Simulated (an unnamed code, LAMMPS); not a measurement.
## How settings change the result for amorphous polyfuran (as short chains C26O6H18) at 500 K (150 atoms)

Aim: see how far forces, energy, pressure and gap of amorphous polyfuran (as short chains C26O6H18) at 500 K (150 atoms) move when the settings change, and what each change costs. A setting counts as converged where the r.m.s. difference of forces stays under 1 % of the r.m.s. force.

Method: Kohn-Sham DFT, PBE+D3(BJ), PAW (set soft_2), plane waves, in the unnamed code.

Report form: the programs' logs are mostly left out.

### 1. Set-up

The cell holds 150 atoms: 78 C, 18 O and 54 H. Cell: a = 12.200 Å, b = 12.200 Å, c = 12.200 Å, α = 90.0°, β = 90.0°, γ = 90.0°. 3 polyfuran chains of 6 units with methyl end groups placed at random, at 1.17 g/cm³; overlaps pushed apart, then 20 ps at 800 K with MMFF94 bonds, angles, torsions, charges and radii (Halgren, J. Comput. Chem. 17, 490 (1996)) in harmonic and 12-6 forms. Snapshot after 30 ps at 500 K and fixed volume.

Before any run, some limits are plain. The network of contacts between molecules at the start is that of the classical potential that made the cell, and needn't be the one that DFT or experiment would give. The density was typed from a rule of thumb and may lie off the real one at this temperature. Only the Γ point is sampled in the main run, in a cell whose shortest periodic width is 12 Å.

### 2. Making the structure

A classical potential makes the cell.

This step: classical MD, MMFF94 bonds, angles, torsions, charges and radii (Halgren, J. Comput. Chem. 17, 490 (1996)) in harmonic and 12-6 forms; charges of ions scaled by 0.8 (LAMMPS 22 Jul 2025 - Update 4).

Contents of in.lmp:

```
# amorphous polyfuran
units real
atom_style full
boundary p p p
bond_style harmonic
angle_style harmonic
dihedral_style opls
improper_style harmonic
special_bonds lj 0 0 0.5 coul 0 0 0.75
read_data data.lmp
neigh_modify delay 0 every 1 check yes one 4000
comm_modify cutoff 12.0
timestep 0.5
thermo_style custom step time temp pe press density
thermo_modify norm yes
# push overlapping molecules apart
pair_style soft 2.6
pair_coeff * * 0.0
variable a equal ramp(1,60)
fix ad all adapt 1 pair soft a * * v_a
velocity all create 800 158348 mom yes dist gaussian
fix lim all nve/limit 0.03
fix lan all langevin 800 800 50 158349 zero yes
thermo 1000
run 3000 post no
unfix ad
pair_style lj/cut/coul/long 9.0
pair_modify mix arithmetic tail yes
pair_coeff 1 1 0.0678 3.3680   # C
pair_coeff 2 2 0.0678 3.5860   # C
pair_coeff 3 3 0.0763 2.9870   # O
pair_coeff 4 4 0.0216 2.5400   # H
kspace_style pppm 1.0e-4
thermo 100
# [... 16 lines left out ...]
compute msd all msd com yes
thermo 7500
fix md all nvt temp 500 500 100
run 30000 post no
print "== T500: mean square displacement over the hold $(c_msd[4]:%.2f) A^2"
unfix md
uncompute msd
write_dump all custom T500.dump id type xs ys zs modify sort id
```

Started as:

```console
lmp -in in.lmp -log none -nocite
```

The input also reads data.lmp (atoms, bonds and types; not printed here).

### 3. Plane-wave single point

This run is the reference for what follows, at a cutoff of 420 eV.

Contents of input.yaml:

```yaml
crystal:
  lattice:
    - [12.1995, 0.0, 0.0]
    - [0.0, 12.1995, 0.0]
    - [0.0, 0.0, 12.1995]
  atoms:
    - { symbol: C, position: [0.76184, 0.42995, 0.04597] }
    - { symbol: C, position: [0.6558, 0.3806, 0.01081] }
    - { symbol: C, position: [0.61447, 0.27535, 0.999] }
    - { symbol: C, position: [0.51399, 0.30104, 0.94404] }
    - { symbol: C, position: [0.49354, 0.4108, 0.9409] }
    - { symbol: O, position: [0.57735, 0.45687, 0.99367] }
    - { symbol: C, position: [0.40166, 0.47201, 0.90411] }
    - { symbol: C, position: [0.37641, 0.57588, 0.94344] }
    - { symbol: C, position: [0.2665, 0.59231, 0.90922] }
    - { symbol: C, position: [0.23604, 0.51473, 0.83811] }
    - { symbol: O, position: [0.3217, 0.44368, 0.83592] }
    - { symbol: C, position: [0.12316, 0.49452, 0.79202] }
    - { symbol: C, position: [0.07596, 0.40688, 0.74436] }
    - { symbol: C, position: [0.96317, 0.42798, 0.73278] }
    - { symbol: C, position: [0.94096, 0.5301, 0.76625] }
    - { symbol: O, position: [0.04507, 0.57174, 0.7984] }
    - { symbol: C, position: [0.84223, 0.5933, 0.76911] }
    - { symbol: C, position: [0.73846, 0.54892, 0.77427] }
    - { symbol: C, position: [0.6714, 0.63952, 0.77622] }
    - { symbol: C, position: [0.72589, 0.73675, 0.76179] }
    - { symbol: O, position: [0.83317, 0.70642, 0.76165] }
    - { symbol: C, position: [0.68754, 0.84223, 0.77351] }
    - { symbol: C, position: [0.66742, 0.90694, 0.86477] }
    - { symbol: C, position: [0.62981, 0.01065, 0.8216] }
    - { symbol: C, position: [0.64408, 0.00231, 0.71101] }
    - { symbol: O, position: [0.68017, 0.90412, 0.67438] }
    - { symbol: C, position: [0.61601, 0.08295, 0.63034] }
    - { symbol: C, position: [0.57074, 0.18551, 0.63663] }
    - { symbol: C, position: [0.56436, 0.22682, 0.53068] }
    - { symbol: C, position: [0.59917, 0.13994, 0.46478] }
    - { symbol: O, position: [0.61321, 0.04902, 0.52618] }
    - { symbol: C, position: [0.60651, 0.11552, 0.35129] }
    [... 112 atom lines left out ...]
    - { symbol: H, position: [0.02642, 0.48244, 0.53637] }
    - { symbol: H, position: [0.83925, 0.82848, 0.49745] }
    - { symbol: H, position: [0.62236, 0.76622, 0.44172] }
    - { symbol: H, position: [0.60448, 0.47079, 0.43763] }
    - { symbol: H, position: [0.60044, 0.48542, 0.58764] }
    - { symbol: H, position: [0.51974, 0.5724, 0.51293] }
kpoints:
  mp_grid: { grid: [1, 1, 1] }
hamiltonian:
  xc: pbe
  dispersion: d3bj
scf:
  occupations: { method: fixed }
output:
  forces: true
  stress: true
  populations: true
  dos:
    method: { smearing: { sigma: 0.1 } }
    de: 0.1
    projected: { site_lists: { C: [C], H: [H], O: [O] } }
  eigenvalues: true
  write_density: true
  write_potential: true
  volumetric_format: npy
  elf: true
```

Started as:

```console
dft run input.yaml --threads 4 --pin off --max-ram 8192MiB --backend cpu --events-out ev --progress --plain --runs-dir out
```

Elapsed: 27 s, on 4 threads of Arm Neoverse V2, shared host; peak memory 2.3 GiB; 1.7 min of CPU time.

The program notes that the exchange-correlation potential is rough where the density is thin.

Numbers from this run:

* free energy: -30618.7108 eV
* free energy per atom: -204.1247 eV/atom
* SCF cycles: 11
* pressure: 2.065 GPa
* r.m.s. force component: 1.299 eV/Å
* longest force: 4.65 eV/Å
* Fermi energy: 1.36 eV
* gap (highest filled to lowest empty level): 1.62 eV
* spilling of the projection: 0.01256

The r.m.s. force component of 1.3 eV/Å and the pressure of 2.1 GPa set the scale for the differences below.

### 4. Charge -1 (smearing 0.025 eV, spin polarised)

One electron is added with the atoms held, which probes the frontier levels; spin is allowed. Besides, the occupations change to fermi-dirac smearing of 0.025 eV.

input.yaml, the sections that differ from step 3:

```yaml
total_charge: -1
scf:
  occupations: { method: fermi_dirac, width: 0.025 }
  lower_state_search: "off"
output:
  forces: true
  stress: true
  populations: true
  dos:
    method: { smearing: { sigma: 0.15 } }
    de: 0.1
    projected: { site_lists: { C: [C], H: [H], O: [O] } }
  eigenvalues: true
  write_density: true
  write_potential: true
  volumetric_format: npy
magnetization:
  spin_polarized: true
# crystal, kpoints, hamiltonian: as in step 3
```

Run time: 1.8 min. Hardware: 4 threads; peak memory 3.8 GiB; 7 min of CPU time.

The program notes that spin was on with no starting moments.

Keys that differ from the reference: magnetization.spin_polarized = true, scf.lower_state_search = "off", scf.occupations.method = "fermi_dirac", scf.occupations.width = 0.025 and total_charge = -1.

Forces differ from the reference by 94 meV/Å r.m.s., 7.2 % of their size. It took 1.8 min and 32 cycles; the reference's time can't be set against it, since the two runs asked for unlike analyses. The charged cell sits on a uniform background, and 6 levels, counted over both spins, are partly filled, with a moment of 0.65 μB; smearing, self-interaction or a start without moments can each leave the charge so.

The run gave:

* free energy: -30615.6951 eV
* free energy per atom: -204.1046 eV/atom
* SCF cycles: 32
* pressure: 2.138 GPa
* r.m.s. force component: 1.303 eV/Å
* longest force: 4.711 eV/Å
* Fermi energy: 3.094 eV
* levels partly filled by over 2 per cent: 6
* total moment: 0.649 μB
* absolute moment: 0.7692 μB
* spilling of the projection: 0.0125

Length of the force by element and coordination:

```
element  coordination  atoms  mean length of the force (eV/Å)  spread  least  most
      C           all     78                             2.41   0.927  0.449  4.34
      C             3     72                             2.38   0.912  0.449  4.32
      C             4      6                             2.78    1.01   1.19  4.34
      H           all     54                             1.12   0.734  0.132  4.00
      O           all     18                             2.63    1.14  0.669  4.71
```

Löwdin charges by element and coordination (they lack the spilled electrons, 0.040 e an atom on average):

```csv
element,coordination,atoms,mean charge (e),spread,least,most
C,all,78,-0.0327,0.226,-0.498,0.255
C,3,72,0.0033,0.196,-0.215,0.255
C,4,6,-0.466,0.0199,-0.498,-0.436
H,all,54,0.205,0.0139,0.169,0.248
O,all,18,-0.199,0.0218,-0.251,-0.173
```

Density of states as counts of states in windows of 1 eV (from the Fermi level), total and the larger projections:

```
from (eV)  to (eV)  total up  total down   C p   O p   H s
      -10       -9      13.6        13.4  15.0   9.2   1.3
       -9       -8      21.4        21.4  25.4   9.0   5.9
       -8       -7      29.7        29.9  36.2   9.4  11.5
       -7       -6      25.1        25.1  27.9  13.8   6.1
       -6       -5       5.9         5.6   6.5   4.1   0.4
       -5       -4      20.9        21.0  30.7  10.4   0.3
       -4       -3       5.1         5.2   9.4   0.6   0.2
       -3       -2       5.7         5.8  10.8   0.3   0.3
       -2       -1       2.1         2.2   4.1   0.1   0.0
       -1        0       0.9         0.5   1.0   0.2   0.0
        0        1       6.3         6.6  10.0   2.0   0.3
        1        2       9.4         9.3  12.0   1.3   1.9
        2        3      16.7        16.8  16.5   1.2   4.8
        3        4      21.6        21.5  17.2   1.6   6.1
        4        5      22.0        22.1  14.2   1.5   6.6
```

Between -26 and -10 eV lie 203 more states.

The levels nearest the highest filled one (over half full), pooled over k-points and spins:

```
level less the highest filled one (eV)  occupation
                                -0.605           1
                                -0.579           1
                                -0.297           1
                                -0.265           1
                               -0.0431           1
                                     0           1
                                  1.58       0.408
                                  1.58       0.332
                                  1.62       0.093
                                  1.63       0.085
                                  1.64       0.053
                                  1.65        0.03
```

Spin density in the ab plane at fractional z = 0.470, with atoms of C and H and O within 0.2 Å of it.

Ten even steps from '0' (-0.35 × 1e-2 e/Å³) to '9' (2.80 × 1e-2 e/Å³), each cell a mean:
```
1111111113211111111111111111111111
1111138211113321111111111111111111
1111112111112211111111111111111111
1111111210011111111111111111111111
1111112520001111111111111111111111
3621101111001111111111100124311111
1210111111111111111111000012211111
2111000111111111111111100011000135
4111242111111111111111121111000259
1001464111111111111111242112111122
0001222111111111111111111112111111
0001111111111111111111111111111111
1111111111111111111111111111111111
1111111111111111111111111111111111
1111111111111111111111111111112211
1111111110111111111111111111113211
1111111100122111111111111111111111
1111112100111111111111111111111121
1111123211111111111111111111113332
1111123211111111111111111111123211
1111111111211111111111111111122111
1111111113421111111111111111111111
1111111111221111111111111111111111
0111111115521111111111111111111111
```
Columns run along a (12.2 Å), rows up along b (12.2 Å). Atoms in or near the plane, at fractional coordinates: C at (0.60, 0.14), C at (0.87, 0.32), C at (0.92, 0.22), H at (0.00, 0.01), C at (0.23, 0.29), C at (0.27, 0.11), C at (0.28, 0.99), C at (0.33, 0.82), C at (0.21, 0.82), O at (0.18, 0.92), C at (0.14, 0.73), O at (0.03, 0.75), C at (0.69, 0.72), H at (0.19, 0.36).

Valence density in the ab plane at fractional z = 0.470, with atoms of C and H and O within 0.2 Å of it. It is the smooth field of the valence electrons, not physical close to the nuclei.

Values in e/Å³, 13 rows by 16 columns, each cell a mean:
```
0.1 0.2 2.6 2.7 1.2 1.5 0.9 0.4 0.0 0.1 0.1 0.0 0.0 0.0 0.0 0.1
0.0 0.1 1.7 2.3 0.8 1.5 0.8 0.1 0.0 0.0 0.0 0.0 0.1 0.2 0.1 0.0
2.2 1.0 1.1 1.7 1.5 1.7 0.6 0.0 0.0 0.2 0.5 0.4 0.8 1.1 0.2 0.3
3.7 2.1 1.7 0.6 0.2 0.5 0.4 0.0 0.0 0.2 1.3 1.8 1.5 1.5 0.5 0.8
1.2 0.7 1.2 0.4 0.1 0.0 0.0 0.0 0.1 0.1 1.0 1.7 0.9 1.5 1.2 1.4
0.9 0.8 0.6 0.4 0.1 0.0 0.0 0.1 0.4 0.9 1.1 1.1 3.5 2.1 0.2 0.3
0.2 0.2 0.1 0.0 0.0 0.0 0.0 0.0 0.2 1.2 0.7 0.1 0.4 0.3 0.0 0.1
0.0 0.0 0.1 0.2 0.0 0.0 0.0 0.0 0.0 0.2 0.1 0.0 0.1 0.2 0.2 0.1
0.0 0.0 0.5 1.5 0.7 0.2 0.1 0.0 0.2 0.2 0.0 0.0 0.2 1.3 1.3 0.3
0.1 0.0 0.3 1.6 1.2 0.4 0.1 0.1 0.4 0.5 0.1 0.0 0.1 0.7 1.9 1.0
0.1 0.0 0.4 1.3 0.9 0.4 0.2 0.1 0.5 1.4 0.6 0.1 0.0 0.2 1.0 0.8
0.1 0.0 0.1 0.9 1.7 0.6 0.1 0.0 0.3 1.4 0.8 0.1 0.0 0.1 0.2 0.2
0.5 0.0 0.1 0.5 1.6 0.7 0.1 0.0 0.1 0.6 0.5 0.1 0.0 0.0 0.1 0.5
```
Columns run along a (12.2 Å), rows up along b (12.2 Å). Atoms in or near the plane, at fractional coordinates: C at (0.60, 0.14), C at (0.87, 0.32), C at (0.92, 0.22), H at (0.00, 0.01), C at (0.23, 0.29), C at (0.27, 0.11), C at (0.28, 0.99), C at (0.33, 0.82), C at (0.21, 0.82), O at (0.18, 0.92), C at (0.14, 0.73), O at (0.03, 0.75), C at (0.69, 0.72), H at (0.19, 0.36).

### 5. K-mesh 2×2×2

Large cells are often run on few k-points; this run checks whether the reference had enough.

input.yaml, the sections that differ from step 4:

```yaml
kpoints:
  mp_grid: { grid: [2, 2, 2] }
scf:
  occupations: { method: fixed }
output:
  forces: true
  stress: true
  populations: true
  dos:
    method: { smearing: { sigma: 0.1 } }
    de: 0.1
    projected: { site_lists: { C: [C], H: [H], O: [O] } }
  eigenvalues: true
# crystal, hamiltonian: as in step 4
# total_charge: removed
# magnetization: removed
```

Run time: 4.2 min. Hardware: 4 threads; peak memory 5.7 GiB; 16 min of CPU time.

The program notes that it cut back its work space to fit the memory limit.

Forces differ from the reference by 12 meV/Å r.m.s., 0.92 % of their size, within a tolerance of 1 %; the energy by -0.12 meV/atom and the gap by -0.068 eV. It took 4.2 min and 11 cycles; the reference's time can't be set against it, since the two runs asked for unlike analyses.

### 6. Cutoff 350 eV

A lower cutoff means fewer plane waves; the question is what that does to the forces. It goes from 420 to 350 eV.

input.yaml, the sections that differ from step 5:

```yaml
kpoints:
  mp_grid: { grid: [1, 1, 1] }
output:
  forces: true
  stress: true
  populations: intrinsic
  dos:
    method: { smearing: { sigma: 0.15 } }
    de: 0.1
    projected: { site_lists: { C: [C], H: [H], O: [O] } }
  eigenvalues: true
basis:
  ecutwfc: "350 eV"
# crystal, hamiltonian, scf: as in step 5
```

Elapsed: 20 s, on 4 threads; peak memory 1.7 GiB.

The program notes that the cutoff lies under the one recommended for these potentials.

Forces differ from the reference by 23 meV/Å r.m.s., 1.8 % of their size, over a tolerance of 1 %; the energy by +27 meV/atom and the pressure by +0.19 GPa.

### 7. Functional r2SCAN+D3(BJ) (500 eV)

The meta-GGA r2SCAN uses the kinetic energy density as well as the density and its gradient. Besides, the parameters of the dispersion term change with the functional and the cutoff goes from 420 to 500 eV.

This step: Kohn-Sham DFT, r2SCAN+D3(BJ), PAW (set soft_2), plane waves (unnamed code).

Changes to input.yaml since step 6:

```diff
@@ -10,3 +10,3 @@
 hamiltonian:
-  xc: pbe
+  xc: r2scan
   dispersion: d3bj
@@ -17,3 +17,3 @@
   stress: true
-  populations: intrinsic
+  populations: true
   dos:
@@ -23,3 +23 @@
   eigenvalues: true
-basis:
-  ecutwfc: "350 eV"
```

Wall time 62 s (4 threads); peak memory 4.6 GiB; 4.1 min of CPU time.

Notices of the run: dispersion damping borrowed.

Forces differ from the reference by 138 meV/Å r.m.s., 11 % of their size; the pressure by -2.0 GPa and the gap by +0.087 eV. It took 62 s and 11 cycles; the reference's time can't be set against it, since the two runs asked for unlike analyses.

### 8. Support functions medium

With localised support functions most steps grow linearly with size, though the diagonalisation grows faster unless the density matrix is cut; this run measures error and cost at this size. Besides, the program derives a nominal cutoff of 464 eV for this run, against the reference's 420.

This step: Kohn-Sham DFT, PBE+D3(BJ), PAW (set soft_2), localised support functions (medium) (unnamed code).

Changes to input.yaml since step 7:

```diff
@@ -10,3 +10,3 @@
 hamiltonian:
-  xc: r2scan
+  xc: pbe
   dispersion: d3bj
@@ -14,2 +14,4 @@
   occupations: { method: fixed }
+  eigensolver: { kind: { support_functions: { accuracy: medium } } }
+  max_iter: 150
 output:
```

The job ended after 2.9 min (4 threads; peak memory 4 GiB).

The program notes that the band table was not solved further than the SCF left it and it switched symmetry off.

Keys that differ from the reference: support_functions.accuracy = "medium" and scf.max_iter = 150.

Forces differ from the reference by 4.3 meV/Å r.m.s., 0.33 % of their size, within a tolerance of 1 %; the energy by -4.0 meV/atom and the pressure by -0.020 GPa. It took 2.9 min and 15 cycles; the reference's time can't be set against it, since the two runs asked for unlike analyses.

### 9. Own harder PAW set (930 eV)

Another set of potentials is tried, to see how much of the result hangs on them. Both sets freeze the same number of core electrons. Besides, the cutoff goes from 420 to 930 eV.

This step: Kohn-Sham DFT, PBE+D3(BJ), PAW (dft set), plane waves (unnamed code).

input.yaml, the sections that differ from step 8:

```yaml
hamiltonian:
  xc: pbe
  dispersion: d3bj
  pseudopotentials: { kind: paw, source: dft }
scf:
  occupations: { method: fixed }
output:
  forces: true
  stress: true
  populations: true
  dos:
    method: { smearing: { sigma: 0.08 } }
    de: 0.1
    projected: { site_lists: { C: [C], H: [H], O: [O] } }
  eigenvalues: true
# crystal, kpoints: as in step 8
```

The job ended after 2.2 min (4 threads; peak memory 6.7 GiB).

Keys that differ from the reference: hamiltonian.pseudopotentials.kind = "paw" and hamiltonian.pseudopotentials.source = "dft".

Forces differ from the reference by 15 meV/Å r.m.s., 1.2 % of their size; the pressure by +0.034 GPa. It took 2.2 min and 13 cycles; the reference's time can't be set against it, since the two runs asked for unlike analyses.

### 10. A repeat

The input is that of the reference in all keys that bear on the result, so the run is a repeat.

This step: Kohn-Sham DFT, PBE+D3(BJ), PAW (set soft_2), plane waves (unnamed code).

Changes to input.yaml since step 9:

```diff
@@ -12,3 +12,2 @@
   dispersion: d3bj
-  pseudopotentials: { kind: paw, source: dft }
 scf:
@@ -20,3 +19,3 @@
   dos:
-    method: { smearing: { sigma: 0.08 } }
+    method: { smearing: { sigma: 0.15 } }
     de: 0.1
```

The job ended after 25 s (4 threads; peak memory 2.3 GiB; 97 s of CPU time).

Forces differ from the reference by 0 meV/Å r.m.s., 0 % of their size.

[end of part 1 of 2]

[Logs are printed without paths, hosts, clocks, repeated set-up lines and the standing remarks that a program may print on its own settings, such as how far it seeks lower states.]

[Hosts, paths, dates, database ids (printed as entryN), source tags and the programs' standing remarks are cut or masked in the printed files.]

[The MMFF94 radii named for the starting cell were scaled by 0.96; in molecules described by MMFF94, hydrogen bound to N, O or S took a small fixed 12-6 site in their place.]
